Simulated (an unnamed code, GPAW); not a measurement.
**CrTeSe (model structure) sheet: optical absorption**

A sheet has no bulk dielectric constant, so the results for CrTeSe (model structure) are given per area. The structure is a model built here, which may or may not match a known phase. The cell is first relaxed with the unnamed code.

Method: DFT, LDA, plane-wave PAW (GPAW data sets), scalar-relativistic, RPA, optical limit, in GPAW 26.7.0.

## (1) The starting structure

The cell holds 3 atoms: 1 Te, 1 Se and 1 Cr. Its edges and angles: a = 3.712 Å, b = 3.712 Å, c = 29.707 Å, α = 90.0°, β = 90.0°, γ = 120.0°. The Te of the upper face replaced by Se in a single layer of CrTe2. Vacuum lies along c. The height across the vacuum is the one that the program set for its solve, not the one typed.

## (2) Relaxation

Spectra hang on bond lengths, so the cell is first brought to its minimum.

This step: DFT, LDA, plane-wave PAW, default files, scalar-relativistic, relaxation (unnamed code).

Input file input.yaml:

```yaml
crystal:
  lattice:
    - [3.7124528293, 2.9e-09, 0.0]
    - [-1.8562264172, 3.2150784591, 0.0]
    - [0.0, 0.0, 19.07343433]
  atoms:
    - { symbol: Te, position: [0.0, 0.0, 0.42257662] }
    - { symbol: Se, position: [0.6666666667, 0.3333333333, 0.57742338] }
    - { symbol: Cr, position: [0.3333333333, 0.6666666667, 0.5], spin: 3.0 }
  periodic: [true, true, false]
magnetization:
  spin_polarized: true
kpoints:
  mp_grid: { grid: [7, 7, 1] }
scf:
  occupations: { method: fermi_dirac, width: 0.05 }
hamiltonian:
  xc: lda
output:
  forces: true
  stress: true
relax:
  f_tol: 0.02
  max_steps: 50
  cell: {}
```

On the command line:

```
$ dft run input.yaml --threads 1 --pin off --max-ram 4096MiB --backend cpu --events-out ev --progress --plain --runs-dir out
```

Numbers of over 12 decimals in the logs are rounded to 6 here.

What it wrote:

```text
Warning: crystal.periodic: the lattice vector that does not repeat stood 0.000° off the slab's normal, 19.073 Å along it as the deck builds it. The run solves the slab on a vector along the normal, 29.707 Å long, with every atom where it was (on the deck's vector they left 16.12 Å outside them, and the widest stretch free of ions among them is 1.48 Å). A fractional position that the run reports is one of the run's ce [...]
crystal.periodic: the lattice vector that does not repeat stood 0.000° off the slab's normal, 19.073 Å along it as the deck builds it. The run solves the slab on a vector along the normal, 29.707 Å long, with every atom where it was (on the deck's vector they left 16.12 Å outside them, and the widest stretch free of ions among them is 1.48 Å). A fractional position that the run reports is one of the run's cell, which [...]
Engine: dft, aarch64-unknown-linux-gnu
Pseudopotentials: kind: paw
Pseudopotential: Te, paw, valence charge 16, recommended cutoff 420 eV (normal), Te.paw
Pseudopotential: Se, paw, valence charge 16, recommended cutoff 420 eV (normal), Se.paw
Pseudopotential: Cr, paw, valence charge 14, recommended cutoff 420 eV (normal), Cr.paw
Functional definition: SPW92
  exchange = slater_x
  correlation = pw_c
Crystal: 3 atoms, lattice volume = 354.577 Å³
Basis set: ecut = 420 eV, 6963 PW (Γ)
Bands: 30, of which v1, the nominal top of the filled ones, is band 23 counted from 1 (22 counted from 0)
Symmetry: 6 space group operations
Space group: P3m1 (ITA 156), of the structure as read, at distance tolerance 7.1e-5 Å
Magnetic group: BNS 156.49 (UNI 1279), of the structure as read, at distance tolerance 7.1e-5 Å
k-points: 8 of 49 (time reversal used)
Non-local potential: Te, projectors of the file, l = 0: 2, l = 1: 2, l = 2: 2, l = 3: 2
Non-local potential: Se, projectors of the file, l = 0: 2, l = 1: 2, l = 2: 3, l = 3: 1
Non-local potential: Cr, projectors of the file, l = 0: 3, l = 1: 2, l = 2: 3, l = 3: 1
PAW form: soft (Blöchl's): semilocal exchange-correlation on the pseudo side does not see the compensation charge
PAW frozen core: Te, regenerated for the run's functional, and the local potential with it (the file was generated under x = pbe(κ = 0.804, μ = 0.219515), c = pbe(β = 0.066725))
PAW frozen core: Se, regenerated for the run's functional, and the local potential with it (the file was generated under x = pbe(κ = 0.804, μ = 0.219515), c = pbe(β = 0.066725))
PAW frozen core: Cr, regenerated for the run's functional, and the local potential with it (the file was generated under x = pbe(κ = 0.804, μ = 0.219515), c = pbe(β = 0.066725))
PAW one-centre angular grid: Te, 590 points (default); XC on 64 Gauss nodes
PAW one-centre angular grid: Se, 590 points (default); XC on 64 Gauss nodes
PAW one-centre angular grid: Cr, 590 points (default); XC on 64 Gauss nodes
Initial density: superposition of atomic densities (neutral atoms: chi_scale 0, normalization atom)
Starting moments: Σ|m| = 3 μB on 1 of 3 sites
Initial wavefunctions: pseudopotential atomic-orbital guess
Functional: x = slater, c = lda
SCF iter   1: F=—  HF=-15534.549816 eV  |F-HF|=—  |Δ(HF+E_count)|=         —  Δρ=2.56e-2 (↑2.56e-2 ↓1.61e-2)  dr2=6.54e0  dr2_m=1.89e-1  M=2.095 μB ∫|m|=2.856 μB  β_m=0.30  ethr=3.10e-3  ⟨swp⟩=16.1  Hψ=3441  notcnv=0
Mixer restart at iter 1: flushing history
preconditioner: auto → LDOS  [metal: Δε(μ)=0.042 eV  Ē_g=8.457 eV  σ=0.050 eV  W_gap=0.20  n_scr=18 (ndim 8)  ℏωp=8.4 eV  f_vac=0.763  D(μ)=2.98/eV (n_scr^D=10)]
spin=Collinear: LDOS preconditioning applied to the charge; magnetization (m = ρ↑ − ρ↓) channel mixes plain (no charge-response kernel on spin).
SCF iter   2: F=—  HF=-15533.729092 eV  |F-HF|=—  |Δ(HF+E_count)|=   8.21e-1  Δρ=1.27e-2 (↑1.27e-2 ↓1.13e-2)  dr2=2.46e0  dr2_m=5.43e-2  M=2.148 μB ∫|m|=2.932 μB  β_m=0.47  ethr=3.10e-3  ⟨swp⟩=3.4  Hψ=1025  notcnv=0  defer=31
SCF iter   3: F=—  HF=-15533.497223 eV  |F-HF|=—  |Δ(HF+E_count)|=   2.32e-1  Δρ=3.98e-3 (↑1.94e-3 ↓3.98e-3)  dr2=1.30e-1  dr2_m=1.67e-2  M=2.189 μB ∫|m|=3.029 μB  β_m=0.59  ethr=3.10e-3  ⟨swp⟩=2.9  Hψ=776  notcnv=0  defer=31
SCF iter   4: F=—  HF=-15533.510754 eV  |F-HF|=—  |Δ(HF+E_count)|=         —  Δρ=2.06e-3 (↑2.06e-3 ↓1.74e-3)  dr2=2.40e-3  dr2_m=1.12e-2  M=2.217 μB ∫|m|=3.152 μB  β_m=0.59  ethr=2.83e-4  ⟨swp⟩=3.1  Hψ=877  notcnv=0  defer=30
SCF iter   5: F=—  HF=-15533.510816 eV  |F-HF|=—  |Δ(HF+E_count)|=   6.22e-5  Δρ=7.98e-4 (↑7.98e-4 ↓6.87e-4)  dr2=4.93e-4  dr2_m=1.73e-3  M=2.211 μB ∫|m|=3.158 μB  β_m=0.76  ethr=5.23e-6  ⟨swp⟩=3.4  Hψ=989  notcnv=0  defer=30
SCF iter   6: F=—  HF=-15533.510952 eV  |F-HF|=—  |Δ(HF+E_count)|=   1.36e-4  Δρ=6.76e-5 (↑6.76e-5 ↓6.62e-5)  dr2=2.44e-5  dr2_m=8.52e-6  M=2.208 μB ∫|m|=3.163 μB  β_m=0.75  ethr=1.07e-6  ⟨swp⟩=3.2  Hψ=928  notcnv=0  defer=30
SCF iter   7: F=—  HF=-15533.510962 eV  |F-HF|=—  |Δ(HF+E_count)|=   1.03e-5  Δρ=1.96e-5 (↑1.47e-5 ↓1.96e-5)  dr2=4.66e-6  dr2_m=2.05e-7  M=2.207 μB ∫|m|=3.164 μB  β_m=0.73  ethr=5.30e-8  ⟨swp⟩=3.1  Hψ=939  notcnv=0  defer=30
SCF iter   8: F=—  HF=-15533.510967 eV  |F-HF|=—  |Δ(HF+E_count)|=   5.08e-6  Δρ=5.09e-6 (↑5.09e-6 ↓4.28e-6)  dr2=1.51e-7  dr2_m=3.12e-8  M=2.207 μB ∫|m|=3.164 μB  β_m=0.70  ethr=1.01e-8  ⟨swp⟩=2.8  Hψ=779  notcnv=0  defer=30
iter 9 did not close the SCF: its close was put off for the exchange–correlation potential of the local minority spin (scf_convergence_deferred on its scf_iter line)
SCF iter   9: F=-15533.510968 eV  HF=-15533.510968 eV  |F-HF|=6.71e-9  |Δ(HF+E_count)|=   4.41e-7  Δρ=9.56e-7 (↑9.56e-7 ↓8.39e-7)  dr2=1.66e-8  dr2_m=1.13e-9  M=2.207 μB ∫|m|=3.164 μB  β_m=0.76  ethr=2.17e-10  ⟨swp⟩=4.1  Hψ=2145  notcnv=0
SCF iter  10: F=-15533.510968 eV  HF=-15533.510968 eV  |F-HF|=2.38e-10  |Δ(HF+E_count)|=   2.05e-8  Δρ=2.29e-7 (↑2.29e-7 ↓1.57e-7)  dr2=2.39e-10  dr2_m=6.91e-11  M=2.207 μB ∫|m|=3.164 μB  ethr=3.62e-11  ⟨swp⟩=1.9  Hψ=1402  notcnv=0
SCF 1 converged in 10 iterations: F = -15533.510968 eV  dr2 = 2.39e-10
  greatest PAW one-centre occupation: 1.000 electrons in one spin orbital (limit 2), on the Cr atom at site 2 (counted from 0), in its partial waves of l = 0
relax step   1: F+E_penalty+E_count = -15533.51096769 eV  Δ(F+E_penalty+E_count) = +0.000e0 eV  max|allowed force component| = 1.902e0 eV/Å  Δτ_max = 0.0000 Å  P = -4.454 N/m  Ω = 354.577 Å³  fix = [c, alpha, beta]  reactions: c -0.000 N/m  (10 SCF iters, dr2 threshold 1.00e-7 eV, accepted)
Crystal: 3 atoms, lattice volume = 326.091 Å³
Basis set: ecut = 420 eV, 6273 PW (Γ)
[...]
SCF 3 converged in 9 iterations: F = -15534.009145 eV  dr2 = 9.59e-9
relax step   3: F+E_penalty+E_count = -15534.00914498 eV  Δ(F+E_penalty+E_count) = -2.874e-2 eV  max|allowed force component| = 4.053e-1 eV/Å  Δτ_max = 0.0671 Å  P = +0.524 N/m  Ω = 307.631 Å³  energy of the carried Pulay correction = +3.333e-3 eV  fix = [c, alpha, beta]  reactions: c +0.000 N/m  (9 SCF iters, dr2 threshold 3.00e-7 eV, accepted)
[...]
relax step   4: F+E_penalty+E_count = -15534.01622495 eV  Δ(F+E_penalty+E_count) = -7.080e-3 eV  max|allowed force component| = 7.340e-2 eV/Å  Δτ_max = 0.0247 Å  P = -0.100 N/m  Ω = 309.245 Å³  energy of the carried Pulay correction = +3.211e-3 eV  fix = [c, alpha, beta]  reactions: c -0.000 N/m  (7 SCF iters, dr2 threshold 3.00e-7 eV, accepted)
[...]
relax step   5: F+E_penalty+E_count = -15534.01650801 eV  Δ(F+E_penalty+E_count) = -2.831e-4 eV  max|allowed force component| = 2.507e-2 eV/Å  Δτ_max = 0.0087 Å  P = +0.063 N/m  Ω = 309.468 Å³  energy of the carried Pulay correction = +3.194e-3 eV  fix = [c, alpha, beta]  reactions: c +0.000 N/m  (6 SCF iters, dr2 threshold 3.00e-7 eV, accepted)
[...]
relax step   6: F+E_penalty+E_count = -15534.01654304 eV  Δ(F+E_penalty+E_count) = -3.503e-5 eV  max|allowed force component| = 6.150e-4 eV/Å  Δτ_max = 0.0021 Å  P = -0.013 N/m  Ω = 309.662 Å³  energy of the carried Pulay correction = +3.179e-3 eV  fix = [c, alpha, beta]  reactions: c -0.000 N/m  (6 SCF iters, dr2 threshold 3.93e-8 eV, accepted)
Initial wavefunctions: pseudopotential atomic-orbital guess (no wavefunctions were taken with the density)
iter 1 solved again at ethr=2.34e-6 eV; its pass at ethr=3.10e-3 eV (dr2=1.07e-3 eV) is discarded
SCF iter   1: F=—  HF=-15534.014470 eV  |F-HF|=—  |Δ(HF+E_count)|=         —  Δρ=3.53e-5 (↑3.53e-5 ↓3.46e-5)  dr2=5.90e-6  dr2_m=2.45e-7  M=2.323 μB ∫|m|=2.845 μB  β_m=0.65  ethr=2.34e-6  ⟨swp⟩=5.2  Hψ=4981  notcnv=0
eigensolver tolerance schedule: the retry pair's looser diagonalisation over-reported the residual by 181.06 of it (diagonalisation noise at 0.16 of the residual, at the tolerance the schedule requests for it); recorded, not acted on — ethr = c·dr2/N_el stays at c = 1.0e-1
preconditioner: auto → LDOS  [metal: Δε(μ)=0.096 eV  Ē_g=8.351 eV  σ=0.050 eV  W_gap=0.38  n_scr=14 (ndim 8)  ℏωp=9.0 eV  f_vac=0.763  D(μ)=1.79/eV (n_scr^D=8)]
spin=Collinear: LDOS preconditioning applied to the charge; magnetization (m = ρ↑ − ρ↓) channel mixes plain (no charge-response kernel on spin).
SCF iter   2: F=—  HF=-15534.014441 eV  |F-HF|=—  |Δ(HF+E_count)|=   2.94e-5  Δρ=2.15e-5 (↑2.15e-5 ↓1.46e-5)  dr2=3.02e-6  dr2_m=1.02e-7  M=2.323 μB ∫|m|=2.845 μB  β_m=0.54  ethr=1.28e-8  ⟨swp⟩=3.4  Hψ=1022  notcnv=0
SCF iter   3: F=—  HF=-15534.014440 eV  |F-HF|=—  |Δ(HF+E_count)|=   6.36e-7  Δρ=5.27e-6 (↑4.68e-6 ↓5.27e-6)  dr2=2.10e-7  dr2_m=5.34e-9  M=2.323 μB ∫|m|=2.845 μB  β_m=0.60  ethr=6.57e-9  ⟨swp⟩=3.1  Hψ=896  notcnv=0
SCF iter   4: F=—  HF=-15534.014440 eV  |F-HF|=—  |Δ(HF+E_count)|=   2.76e-7  Δρ=1.44e-6 (↑8.64e-7 ↓1.44e-6)  dr2=1.22e-8  dr2_m=8.52e-10  M=2.323 μB ∫|m|=2.845 μB  β_m=0.68  ethr=4.56e-10  ⟨swp⟩=2.6  Hψ=733  notcnv=0
SCF iter   5: F=—  HF=-15534.014441 eV  |F-HF|=—  |Δ(HF+E_count)|=   6.05e-8  Δρ=8.74e-7 (↑8.74e-7 ↓3.59e-7)  dr2=1.68e-9  dr2_m=8.82e-10  M=2.323 μB ∫|m|=2.845 μB  β_m=0.67  ethr=2.65e-11  ⟨swp⟩=3.4  Hψ=965  notcnv=0
SCF iter   6: F=—  HF=-15534.014441 eV  |F-HF|=—  |Δ(HF+E_count)|=   2.55e-9  Δρ=1.92e-7 (↑1.92e-7 ↓1.75e-7)  dr2=3.15e-10  dr2_m=6.94e-11  M=2.323 μB ∫|m|=2.845 μB  β_m=0.66  ethr=3.65e-12  ⟨swp⟩=3.7  Hψ=1098  notcnv=0
SCF iter   7: F=—  HF=-15534.014441 eV  |F-HF|=—  |Δ(HF+E_count)|=  3.42e-10  Δρ=1.23e-7 (↑1.23e-7 ↓3.41e-8)  dr2=3.60e-11  dr2_m=1.30e-11  M=2.323 μB ∫|m|=2.845 μB  β_m=0.64  ethr=1.00e-12  ⟨swp⟩=3.3  Hψ=933  notcnv=0
SCF iter   8: F=—  HF=-15534.014441 eV  |F-HF|=—  |Δ(HF+E_count)|=  5.82e-11  Δρ=2.54e-8 (↑2.54e-8 ↓1.08e-8)  dr2=2.20e-12  dr2_m=3.74e-13  M=2.323 μB ∫|m|=2.845 μB  β_m=0.62  ethr=1.00e-12  ⟨swp⟩=1.3  Hψ=496  notcnv=0
SCF iter   9: F=-15534.014441 eV  HF=-15534.014441 eV  |F-HF|=3.82e-11  |Δ(HF+E_count)|=  1.46e-11  Δρ=1.76e-8 (↑1.71e-8 ↓1.76e-8)  dr2=5.32e-12  dr2_m=1.16e-14  M=2.323 μB ∫|m|=2.845 μB  ethr=1.00e-12  ⟨swp⟩=7.2  Hψ=2430  notcnv=0
SCF 7 converged in 9 iterations: F = -15534.014441 eV  dr2 = 5.32e-12
relax step   7: F+E_penalty+E_count = -15534.01444055 eV  Δ(F+E_penalty+E_count) = +2.102e-3 eV  max|allowed force component| = 7.147e-4 eV/Å  Δτ_max = 0.0000 Å  P = -0.032 N/m  Ω = 309.662 Å³  fix = [c, alpha, beta]  reactions: c -0.000 N/m  stress off target by 3.17e-2 N/m on what of the cell is left free  SCF on the basis re-selected at this cell (its energy is not comparable with the rows above)  (9 SCF iters)
basis re-selected at this cell: Δ(F+E_penalty+E_count) = +2.102e-3 eV, ΔP = -0.019 N/m vs the last step (what re-selecting the basis moved, of the pressure what is left beyond the Pulay correction that the steps carried, after the strain that the cell walked since its last selection, with what the two solves' SCF thresholds leave and, on support functions, any second-order correction that the steps lacked; it is no measure of the basis error at this ecutwfc). The dense FFT grid was sized anew with the basis: this SCF ran on 24×24×200 points, the steps before it on 25×25×200, so part of this shift can come from that change (see relax.cell in the input reference). [rest of the remark cut]
SCF converged after 9 iterations
Magnetization: 2.3235 μB (24.1617 up, 21.8383 down)
Absolute magnetization: 2.8419 μB (∫|ρ↑−ρ↓|, with the PAW one-centre terms)
Spin contamination: 0.1397 ħ² per cell (⟨S²⟩ above its minimum at these occupations)
Per-site moments (μB) at R_I (Å): [(-0.099016, 1.107215), (-0.064184, 0.985601), (2.256316, 0.985601)]
Free energy (F): -15534.014441 eV
Harris-Foulkes:  -15534.014441 eV  (|F-HF|=3.82e-11)
Internal energy: -15533.999567 eV  (E = F + TS)
E sigma→0 (E₀):  -15534.007004 eV
Entropy (-TS):   -0.014873 eV (-4.958 meV/atom)
Fermi energy:    -5.222836 eV
--- Per-component energies (eV) ---
  E_band       = -1562.574912
  E_kinetic    = 645.976860
  E_local      = -112271.148354  (includes V_loc(G=0)·N_el)
  E_nonlocal   = -807.040467
  E_hartree    = 55831.616046
  E_xc         = -366.054742
  E_vxc        = -381.157887  (∫ρ·V_xc dr)
  E_paw        = -7480.371138  (= ΣΔE_a)
  E_vpaw       = -412.436472  (= ΣTr[D̂ρ^β])
  E_aug_tail   = -0.000453  (compensation charges beyond the density's cutoff)
  E_ewald      = 48909.761533
  E_core_change = 3.261148  (= ΣΔE_core)
  E_smearing   = -0.014873  (= −TS)
  E_closure    = 0.000000  (closes the sum)
  Σ components = -15534.014441   (vs F -15534.014441, Δ=0.00e0)
--- Forces (eV/Å), atoms counted from 1 ---
  atom   1  Te    -0.00000000    -0.00000000     0.00070699
  atom   2  Se     0.00000000     0.00000000     0.00056519
  atom   3  Cr     0.00000000    -0.00000000    -0.00043592
  max |Σ_I F_I| component: 8.36e-4 eV/Å
--- 2D stress c σ (N/m, compression-positive) ---
       -0.031722      -0.000000      -0.000000
        0.000000      -0.031722       0.000000
       -0.000000       0.000000      -0.000000
  P = ½ c Tr σ = -0.0317 N/m
--- Relaxed structure (6 steps of the walk, 6 accepted, 1 SCFs on fresh bases) ---
  F+E_penalty+E_count = -15534.01444055 eV   max|allowed force component| = 7.147e-4 eV/Å   (the final SCF, on the basis selected at the relaxed cell)
  cell:  # Å, volume = 309.6621 Å³
    - [3.469364, 2.7308970902904246e-9, 0]
    - [-1.734682, 3.004558, 0]
    - [0, 0, 29.706919]
  atoms:
    - { symbol: Te, position: [0, 0, 0.266313] }
    - { symbol: Se, position: [0.666667, 0.333333, 0.370308] }
    - { symbol: Cr, position: [0.333333, 0.666667, 0.326460] }
```

The job ended after 2.1 min (1 thread of Arm Neoverse V1, shared host; peak memory 0.57 GiB).

With the open boundary the program solves in a cell lengthened to 29.7 Å along the normal; volumes below are of that cell.

Relaxation path:

| step | energy less that of the first step (eV) | largest force component (eV/Å) | volume (Å³) |
| --- | --- | --- | --- |
| 1 | 0.0000 | 1.9016 | 354.58 |
| 2 | -0.4694 | 0.2505 | 326.09 |
| 3 | -0.4982 | 0.4053 | 307.63 |
| 4 | -0.5053 | 0.0734 | 309.25 |
| 5 | -0.5055 | 0.0251 | 309.47 |
| 6 | -0.5056 | 0.0006 | 309.66 |
| 7* | -0.5035 | 0.0007 | 309.66 |

Relaxation steps marked * repeat the geometry before them on a plane-wave basis chosen anew for their cell, so energy and pressure can jump there.

The run keeps the 6 symmetry operations that it works with, so distortions that break them were not tested.

| cell as run | before | after | change |
| --- | --- | --- | --- |
| a (Å) | 3.712 | 3.469 | -6.5 % |
| b (Å) | 3.712 | 3.469 | -6.5 % |

The atoms that moved most (Å, along periodic axes as changes of fractional coordinates times the final cell, across vacuum about the mean position):

| atom | dx | dy | dz | length |
| --- | --- | --- | --- | --- |
| Cr3 | 0.000 | 0.000 | 0.161 | 0.161 |
| Te1 | 0.000 | 0.000 | -0.149 | 0.149 |
| Se2 | 0.000 | 0.000 | -0.013 | 0.013 |

The relaxed structure:

```
Te Se Cr
1.0
     3.46936    0.00000    0.00000
    -1.73468    3.00456    0.00000
     0.00000    0.00000   29.70692
Te Se Cr
1 1 1
Direct
  0.00000 0.00000 0.26631
  0.66667 0.33333 0.37031
  0.33333 0.66667 0.32646
```

The relaxation ends with a largest force component of 7.2e-4 eV/Å.

(Continued in part 2 of 2.)

[Machine, clock and banner lines and Python warnings are left out of the logs.]

[Logs are printed without paths, hosts, clocks, repeated set-up lines and the standing remarks that a program may print on its own settings, such as how far it seeks lower states.]

[Hosts, paths, dates, database ids (printed as entryN), source tags and the programs' standing remarks are cut or masked in the printed files.]
